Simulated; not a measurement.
**Cu2SO4 (layers cut from the bulk crystal): the gap up the ladder of methods**

Wanted: a ladder of band gaps for Cu2SO4 (layers cut from the bulk crystal), cheapest first.

Main program and level: unnamed code; density functionals, hybrids and G0W0, plane waves, PAW.

In doubt: one-shot GW on d or f shells is unsure (step 5), so the values of those runs are not to be relied on.

### 1. The structure

The cell holds 7 atoms: 4 O, 2 Cu and 1 S. Its edges and angles: a = 5.799 Å, b = 4.504 Å, c = 26.800 Å, α = 90.0°, β = 90.0°, γ = 112.8°. It derives from Cu2SO4. Vacuum lies along c.

The structure was relaxed with PBE-D3(BJ). The runs that relaxed it are not among those shown. The default PAW set here is soft_2. Its files were made with PBE. The Coulomb interaction is cut off across the vacuum.

### 2. PBE on the 4×6×1 mesh

Levels along a band path, at the cheap level, show where the edges lie and whether the meshes to come will hold them.

This step: DFT, PBE, plane waves, PAW.

The input, input.yaml:

```yaml
crystal:
  lattice:
    - [5.799407734, 0.0114263167, 0.0]
    - [-1.7570961877, 4.1469332413, 0.0]
    - [0.0, 0.0, 26.8]
  atoms:
    - { symbol: O, position: [0.7236074709, 0.551295545, 0.4664803265] }
    - { symbol: O, position: [0.0400105291, 0.330513455, 0.4664803265] }
    - { symbol: Cu, position: [0.381809, 0.4409045, 0.4728832445] }
    - { symbol: S, position: [0.881809, 0.4409045, 0.4999999081] }
    - { symbol: Cu, position: [0.381809, 0.9409045, 0.5271190773] }
    - { symbol: O, position: [0.0400086704, 0.7095060197, 0.5335196735] }
    - { symbol: O, position: [0.7236093296, 0.1723029803, 0.5335196735] }
  periodic: [true, true, false]
kpoints:
  mp_grid: { grid: [4, 6, 1] }
  band_path:
    path: [[0, 0, 0], [0.5, 0, 0], [0.5, 0.5, 0], [0, 0.5, 0], [0, 0, 0]]
    npoints: 10
hamiltonian:
  xc: pbe
scf:
  occupations: { method: fermi_dirac, width: 0.02 }
  n_extra_bands: 6
output:
  eigenvalues: true
  write_density: true
  write_potential: true
  elf: true
  volumetric_format: npy
```

Run with:

```console
$ dft run input.yaml --threads 4 --pin off --max-ram 17510MiB --backend cpu --events-out ev --progress --plain --runs-dir out
```

Numbers of over 12 decimals in the logs are rounded to 6 here.

The program printed:

```text
Warning: 2 symmetry operations that the atoms keep within the bar at which the run's group was sought (crystal.symmetry.tolerance 1.0e-5, or twice it) were not taken beside the 2 unitary ones that the detection took (of a slab, those that keep its plane). If the more symmetric cell is meant, write the vectors of crystal.lattice to more decimals, or, with the positions in fractional coordinates, give it by lengths and [...]
scf.n_extra_bands = 6 over 34 filled bands (N_el = 68.0): the run solves 40 bands
Engine: dft, aarch64-unknown-linux-gnu
Pseudopotentials: kind: paw
Pseudopotential: O, paw, valence charge 6, recommended cutoff 420 eV (normal), O.paw
Pseudopotential: Cu, paw, valence charge 19, recommended cutoff 420 eV (normal), Cu.paw
Pseudopotential: S, paw, valence charge 6, recommended cutoff 420 eV (normal), S.paw
Functional definition: PBE
  parameter kappa = 0.804
  parameter beta = 0.066725
  exchange = pbe_x(kappa = kappa, mu = beta*pi^2/3)
  correlation = pbe_c(beta = beta)
Crystal: 7 atoms, lattice volume = 645.072 Å³
Basis set: ecut = 420 eV, 12667 PW (Γ)
Bands: 40, of which v1, the nominal top of the filled ones, is band 34 counted from 1 (33 counted from 0)
Symmetry: 2 space group operations
Space group: P2 (ITA 3), of the structure as read, at distance tolerance 8.6e-5 Å
k-points: 14 of 24
Non-local potential: O, projectors of the file, l = 0: 2, l = 1: 2, l = 2: 1
Non-local potential: Cu, projectors of the file, l = 0: 3, l = 1: 2, l = 2: 3, l = 3: 1
Non-local potential: S, projectors of the file, l = 0: 2, l = 1: 2, l = 2: 2
PAW form: soft (Blöchl's): semilocal exchange-correlation on the pseudo side does not see the compensation charge
PAW one-centre angular grid: O, 110 points (default); XC on 64 Gauss nodes
PAW one-centre angular grid: Cu, 590 points (default); XC on 64 Gauss nodes
PAW one-centre angular grid: S, 110 points (default); XC on 64 Gauss nodes
Initial density: superposition of atomic densities (neutral atoms: chi_scale 0, normalization atom), corrected by the library's trained network
Initial wavefunctions: pseudopotential atomic-orbital guess
Functional: x = pbe(κ = 0.804, μ = 0.219515), c = pbe(β = 0.066725)
SCF iter   1: F=—  HF=-16418.072162 eV  |F-HF|=—  |Δ(HF+E_count)|=         —  Δρ=3.89e-3  dr2=7.11e-2  ethr=1.77e-3  ⟨swp⟩=15.1  Hψ=3737  notcnv=0
preconditioner: auto → Resta (q_TF=auto, 1.875 Å⁻¹)  ε∞=1.9  [insulator: Δε(μ)=2.183 eV  Ē_g=11.411 eV  σ=0.020 eV  W_gap=1.00  n_scr=76 (ndim 8)  ℏωp=10.5 eV  f_vac=0.825  D(μ)=0.00/eV (n_scr^D=0)  ε∞_Penn≈1.9  vacuum switching on, ρ_ref=9.4e-3 e/Å³]
SCF iter   2: F=—  HF=-16418.091345 eV  |F-HF|=—  |Δ(HF+E_count)|=   1.92e-2  Δρ=5.22e-3  dr2=9.89e-2  ethr=1.05e-4  ⟨swp⟩=4.9  Hψ=1467  notcnv=0  defer=25
SCF iter   3: F=—  HF=-16418.069887 eV  |F-HF|=—  |Δ(HF+E_count)|=   2.15e-2  Δρ=7.05e-4  dr2=2.26e-3  ethr=1.05e-4  ⟨swp⟩=3.9  Hψ=1154  notcnv=0  defer=25
SCF iter   4: F=—  HF=-16418.072475 eV  |F-HF|=—  |Δ(HF+E_count)|=   2.59e-3  Δρ=1.52e-4  dr2=1.32e-4  ethr=3.32e-6  ⟨swp⟩=2.8  Hψ=1084  notcnv=0  defer=26
SCF iter   5: F=—  HF=-16418.072633 eV  |F-HF|=—  |Δ(HF+E_count)|=   1.58e-4  Δρ=1.03e-4  dr2=4.55e-5  ethr=1.94e-7  ⟨swp⟩=3.3  Hψ=1184  notcnv=0  defer=26
SCF iter   6: F=—  HF=-16418.072670 eV  |F-HF|=—  |Δ(HF+E_count)|=   3.68e-5  Δρ=1.66e-4  dr2=1.29e-4  ethr=6.69e-8  ⟨swp⟩=2.1  Hψ=999  notcnv=0  defer=26  recentre
SCF iter   7: F=—  HF=-16418.072653 eV  |F-HF|=—  |Δ(HF+E_count)|=   1.61e-5  Δρ=4.13e-5  dr2=7.63e-6  ethr=6.69e-8  ⟨swp⟩=3.2  Hψ=1100  notcnv=0  defer=26
SCF iter   8: F=—  HF=-16418.072654 eV  |F-HF|=—  |Δ(HF+E_count)|=   4.50e-7  Δρ=5.55e-6  dr2=1.51e-7  ethr=1.12e-8  ⟨swp⟩=2.5  Hψ=764  notcnv=0  defer=26
SCF iter   9: F=-16418.072654 eV  HF=-16418.072654 eV  |F-HF|=1.53e-8  |Δ(HF+E_count)|=   8.15e-8  Δρ=3.03e-6  dr2=3.90e-8  ethr=1.47e-10  ⟨swp⟩=19.6  Hψ=2245  notcnv=0
SCF 1 converged in 9 iterations: F = -16418.072654 eV  dr2 = 3.90e-8
[...]
NSCF: frozen V_eff on 41 k-points
WARN: The output density's exchange-correlation potential varies sharply where the density is thin. Do not read a vacuum level from v_tot or v_xc, or from such a field of the output density. On a cell that repeats whose density bears no net charge and no dipole along the vacuum's axis use v_es (v_loc + v_h of the components); under efield.dipole_correction with no amplitude use v_es + v_field, which holds any externa [...]
SCF converged after 9 iterations
Free energy (F): -16418.072654 eV
Harris-Foulkes:  -16418.072654 eV  (|F-HF|=1.53e-8)
Internal energy: -16418.072654 eV  (E = F + TS)
E sigma→0 (E₀):  -16418.072654 eV
Fermi energy:    -4.368652 eV
--- Per-component energies (eV) ---
  E_band       = -1981.195353
  E_kinetic    = 1419.488235
  E_local      = -112699.077041  (includes V_loc(G=0)·N_el)
  E_nonlocal   = 1017.415117
  E_hartree    = 55025.574508
  E_xc         = -566.193343
  E_vxc        = -688.400645  (∫ρ·V_xc dr)
  E_paw        = -4575.511381  (= ΣΔE_a)
  E_vpaw       = -1081.773042  (= ΣTr[D̂ρ^β])
  E_aug_tail   = 0.010263  (compensation charges beyond the density's cutoff)
  E_ewald      = 43960.220988
  E_smearing   = -0.000000  (= −TS)
  E_closure    = -0.000000  (closes the sum)
  Σ components = -16418.072654   (vs F -16418.072654, Δ=0.00e0)
--- Band table (eV; the first three rows and the last of 14) ---
  k-point 0: bands = [... 30 lower, -6.5223, -6.4369, -6.4250, -5.6996, -3.3196, -1.6413 (-1.6413°), -0.5350 (-0.5363°), -0.1447 (-0.1447°), ... 2 higher]
  k-point 1: bands = [... 30 lower, -6.5179, -6.4523, -6.2948, -5.6976, -3.1140, -1.4952 (-1.4952°), -0.8051 (-0.8050°), -0.4030 (-0.4035°), ... 2 higher]
  k-point 2: bands = [... 30 lower, -6.4556, -6.3573, -6.2021, -5.7684, -2.7016, -1.9025, -0.8967 (-0.8967°), -0.2966 (-0.2966°), ... 2 higher]
  k-point 13: bands = [... 30 lower, -6.4194, -6.2368, -6.0549, -6.0156, -2.6374, -2.0899, -0.6017, -0.3603, ... 2 higher]
  ° read free of the cell's end (the report's vacuum.weakly_bound_levels)
```

Wall time 25 s (4 threads of Arm Neoverse V1, shared host); peak memory 1.3 GiB; 95 s of CPU time.

This step gave:

| Quantity | Value |
| --- | --- |
| filled bands | 34 |
| gap | 2.098 eV |
| valence top at | X |
| conduction bottom at | Γ |
| least direct gap | 2.380 eV |
| cell height | 26.80 Å |
| thickness between outer atoms | 1.797 Å |
| ionisation potential (top face) | 5.418 eV |
| electron affinity (top face) | 3.319 eV |

The gap is indirect, with the least direct gap 0.28 eV higher.

### 3. PBE+SOC on the 4×6×1 mesh

Spin-orbit coupling can split or shift the edges; a non-collinear run measures by how much.

This step: DFT, PBE with spin-orbit coupling, plane waves, PAW.

Edit input.yaml of step 2 so:

```diff
@@ -17,4 +17,4 @@
   band_path:
-    path: [[0, 0, 0], [0.5, 0, 0], [0.5, 0.5, 0], [0, 0.5, 0], [0, 0, 0]]
-    npoints: 10
+    path: [[0.0, 0.0, 0.0], [0.5, 0.0, 0.0], [0.5, 0.5, 0.0], [0.0, 0.5, 0.0]]
+    npoints: 1
 hamiltonian:
@@ -22,4 +22,7 @@
 scf:
-  occupations: { method: fermi_dirac, width: 0.02 }
-  n_extra_bands: 6
+  occupations: { method: fixed }
+  n_extra_bands: 12
+magnetization:
+  noncollinear: true
+  spin_orbit: true
 output:
```

The program printed:

```text
[...]
non-collinear run that drives no moment, with spin-orbit: no starting moment large enough to seed its density (crystal.atoms[].spin), no starting occupations that ask for one, no magnetisation constraint and no magnetic field, so the semilocal B_xc is pinned to zero
Crystal: 7 atoms, lattice volume = 645.072 Å³
Basis set: ecut = 420 eV, 12667 PW (Γ)
Bands: 80, of which v1, the nominal top of the filled ones, is band 68 counted from 1 (67 counted from 0)
Symmetry: 2 space group operations + 2 with time reversal
[...]
k-points: 14 of 24
Projection manifold: j_resolved (fully-relativistic pseudo-atomic orbitals)
[...]
site 5: m = (+0.0000, +0.0000, +0.0000) μB, |m| = 0.0000 μB  (R = 0.62 Å)
  site 6: m = (+0.0000, +0.0000, +0.0000) μB, |m| = 0.0000 μB  (R = 0.62 Å)
Free energy (F): -16418.816658 eV
[...]
Internal energy: -16418.816658 eV  (E = F + TS)
E sigma→0 (E₀):  -16418.816658 eV
Fermi energy:    -5.411228 eV
[...]
--- Band table (eV; the first three rows and the last of 14) ---
  k-point 0: bands = [... 64 lower, -6.3624, -6.3624, -5.6897, -5.6897, -3.3192, -3.3192, -1.6423 (-1.6423°), -1.6423 (-1.6423°), ... 8 higher]
  k-point 1: bands = [... 64 lower, -6.3083, -6.2561, -5.6960, -5.6784, -3.1141, -3.1137, -1.4975 (-1.4975°), -1.4952 (-1.4951°), ... 8 higher]
  k-point 2: bands = [... 64 lower, -6.2038, -6.1786, -5.7723, -5.7414, -2.7036, -2.7005, -1.9085, -1.9002, ... 8 higher]
  k-point 13: bands = [... 64 lower, -6.0428, -6.0428, -5.9956, -5.9956, -2.6385, -2.6385, -2.0912, -2.0912, ... 8 higher]
  ° read free of the cell's end (the report's vacuum.weakly_bound_levels)
  °? not known for the slab's own: over its row's bound_up_to_ev there, or no deeper under its free states than its continued_xc_part_ev in size
[key lines of the parts left out:]
SCF converged after 13 iterations
Magnetization: |M| = 0.0000 μB,  M = (+0.0000, +0.0000, +0.0000) μB
```

Elapsed: 2.2 min, on 4 threads; peak memory 3.9 GiB; 8.9 min of CPU time.

Numbers from this step:

| Property | Result |
| --- | --- |
| gap | 2.092 eV |
| valence top at | X |
| conduction bottom at | Γ |
| least direct gap | 2.370 eV |
| cell height | 26.80 Å |
| thickness between outer atoms | 1.797 Å |
| ionisation potential (top face) | 5.411 eV |
| electron affinity (top face) | 3.319 eV |

The gap stands −0.01 eV against PBE.

### 4. HSE06 on the 2×4×1 mesh

HSE06 mixes in a quarter of exact exchange at short range. Exchange couples all pairs of k points, which makes a full band path dear, so levels are read on the mesh and at chosen points.

This step: DFT, HSE06, plane waves, PAW.

Edit input.yaml of step 3 so:

```diff
@@ -15,3 +15,3 @@
 kpoints:
-  mp_grid: { grid: [4, 6, 1] }
+  mp_grid: { grid: [2, 4, 1] }
   band_path:
@@ -20,14 +20,7 @@
 hamiltonian:
-  xc: pbe
+  xc: hse06
 scf:
   occupations: { method: fixed }
-  n_extra_bands: 12
-magnetization:
-  noncollinear: true
-  spin_orbit: true
+  n_extra_bands: 6
 output:
   eigenvalues: true
-  write_density: true
-  write_potential: true
-  elf: true
-  volumetric_format: npy
```

The program printed:

```text
[...]
davidson cushion auto → on  (no smearing: the cushion is to keep the highest requested band from converging to the state above it; pin scf.eigensolver.cushion to override)
Crystal: 7 atoms, lattice volume = 645.072 Å³
Basis set: ecut = 420 eV, 12667 PW (Γ)
Bands: 40, of which v1, the nominal top of the filled ones, is band 34 counted from 1 (33 counted from 0)
[... 1 set-up line as in the run before ...]
[...]
k-points: 6 of 8
[...]
k-point 0: bands = [... 30 lower, -8.1270, -7.9516, -7.9478, -6.6671, -2.6218, -1.1615, -0.2412, 0.2382, ... 2 higher]
  k-point 1: bands = [... 30 lower, -8.0637, -7.9423, -7.7456, -6.7006, -2.1890, -1.0528, -0.3451, 0.1344, ... 2 higher]
  k-point 2: bands = [... 30 lower, -8.0086, -7.7223, -7.2184, -7.1687, -1.9531, -1.4391, 0.1400, 0.3246, ... 2 higher]
  k-point 5: bands = [... 30 lower, -8.0098, -7.7217, -7.2184, -7.1690, -1.9529, -1.4392, 0.1396, 0.3245, ... 2 higher]
  the weakly bound empty levels are not read free of the cell's end (exact_exchange)
[key lines of the parts left out:]
Free energy (F): -16416.236826 eV
Fermi energy:    -6.312907 eV
```

Wall time 3.9 min (4 threads); peak memory 8.8 GiB.

Numbers from this step:

```
gap                             : 3.691 eV
valence top at                  : X
conduction bottom at            : Γ
least direct gap                : 4.045 eV
ionisation potential (top face) : 6.313 eV
electron affinity (top face)    : 2.622 eV
```

The gap stands +1.59 eV against PBE.

### 5. G0W0@PBE, 2×4×1 mesh, 442 empty bands, screening to 45 eV

Now the one-shot GW correction: screening in the RPA, then the self-energy of the levels asked for.

This step: G0W0 on PBE, plane waves, PAW.

Edit input.yaml of step 4 so:

```diff
@@ -16,11 +16,12 @@
   mp_grid: { grid: [2, 4, 1] }
-  band_path:
-    path: [[0.0, 0.0, 0.0], [0.5, 0.0, 0.0], [0.5, 0.5, 0.0], [0.0, 0.5, 0.0]]
-    npoints: 1
 hamiltonian:
-  xc: hse06
+  xc: pbe
 scf:
   occupations: { method: fixed }
-  n_extra_bands: 6
-output:
-  eigenvalues: true
+  convergence: { dr2_threshold: 1.0e-10 }
+gw:
+  n_empty_bands: 442
+  ecut_chi: 45.0
+  qp_bands: [v2, c2]
+  qp_kpoints: band_edges
+  screening: { model: contour_deformation }
```

The program printed:

```text
[...]
Crystal: 7 atoms, lattice volume = 645.072 Å³
Basis set: ecut = 420 eV, 12667 PW (Γ)
Bands: 41, of which v1, the nominal top of the filled ones, is band 34 counted from 1 (33 counted from 0)
[... 1 set-up line as in the run before ...]
[...]
k-points: 6 of 8
[...]
4    36     -1.6189    -5.4422    -2.6672    -9.2059  0.8200    -0.4923    -0.5224  root
     5    33     -6.0577   -41.0067     6.1543   -33.2236  0.6952    -7.8379    -7.6866  root ?
     5    34     -6.0182   -41.2974     6.1995   -33.4420  0.6973    -7.8199    -7.6741  root ?
     5    35     -2.6389   -12.4471    -2.8647   -16.7144  0.7901    -1.1803    -1.2364  root
     5    36     -2.0908   -12.4228    -2.7784   -16.5903  0.7824    -0.6404    -0.7017  root
[key lines of the parts left out:]
SCF converged after 13 iterations
Free energy (F): -16418.075986 eV
Fermi energy:    -5.420818 eV
```

The job ended after 2.9 min (4 threads; peak memory 6.5 GiB; 11 min of CPU time).

Numbers from this step:

```
bands summed                                 : 476
plane waves in the screening matrix          : 447
G0W0 gap on the mesh                         : 4.964 eV
k of the valence top                         : -0.5, 0, 0
k of the conduction bottom                   : 0, 0, 0
starting gap on the mesh                     : 2.099 eV
least direct G0W0 gap on the computed points : 5.316 eV
```

The gap on the mesh goes from 2.10 eV to 4.96 eV, a correction of +2.86 eV. Between the two edge states, bare exchange in place of the xc potential would open the gap by 10.17 eV, and correlation takes back 7.30 eV.

### 6. All levels together

Times are wall times on 4 threads of Arm Neoverse V1, shared host, good to a factor of about two. G0W0 rows are gaps on the mesh, lowered by the amount that the mesh misses the start's edges, a rough step that assumes the same correction there, and left as they are where G0W0 moved an edge. Each GW time includes its own self-consistent start, and the row with a band path holds that path's cost.

```tsv
level	mesh	empty bands, cutoff	gap (eV)	least direct gap (eV)	time
PBE	4×6×1	-	2.10	2.38	25 s
PBE+SOC	4×6×1	-	2.09	2.37	2.2 min
HSE06	2×4×1	-	3.69	4.05	3.9 min
G0W0@PBE	2×4×1	442, 45 eV	4.96	-	2.9 min
```

### 7. Summary of results

* PBE: 2.10 eV
* PBE+SOC: 2.09 eV
* HSE06: 3.69 eV
* G0W0@PBE: 4.96 eV (476 bands)
* how G0W0 is read: gap on the mesh, lowered by the amount that the mesh misses the start's edges, a rough step that assumes the same correction there
* known limits: not at the basis limit; coarse mesh for a sheet; d shell near the gap, gap tends to lie low

In words: No functional comes within 0.25 eV of G0W0@PBE. Of the functionals, HSE06 lies nearest G0W0@PBE (−1.27 eV). Spin-orbit coupling changes the PBE gap by −0.006 eV; only rows marked SOC hold it. Bands and cutoff are finite, so the gap is not at the basis limit. The miss can reach some tenths of an eV and take either sign; the mesh is an error of its own. Mesh or cutoff lie under what a gap needs, so these runs test behaviour and cost; their gaps are not to be quoted. The mesh in the plane is coarse for a sheet; gap and any exciton binding can still move on denser ones. A d shell, filled or nearly so, lies near the gap. One-shot GW converges very slowly in bands there, not always from below, and on a semilocal start the gap tends to come out low; starts rich in exact exchange can overshoot instead.

[Paths, hosts, dates, memory and timing lines, banners, echoed tables and standing remarks are left out of the program output.]

[Logs are printed without paths, hosts, clocks, repeated set-up lines and the standing remarks that a program may print on its own settings, such as how far it seeks lower states.]

[Runs of the session that timed out or met a known fault of the program may be left out.]

[Cells called generated may have been cut or substituted from an entry of the Crystallography Open Database or the Materials Project.]

[Hosts, paths, dates, database ids (printed as entryN), source tags and the programs' standing remarks are cut or masked in the printed files.]
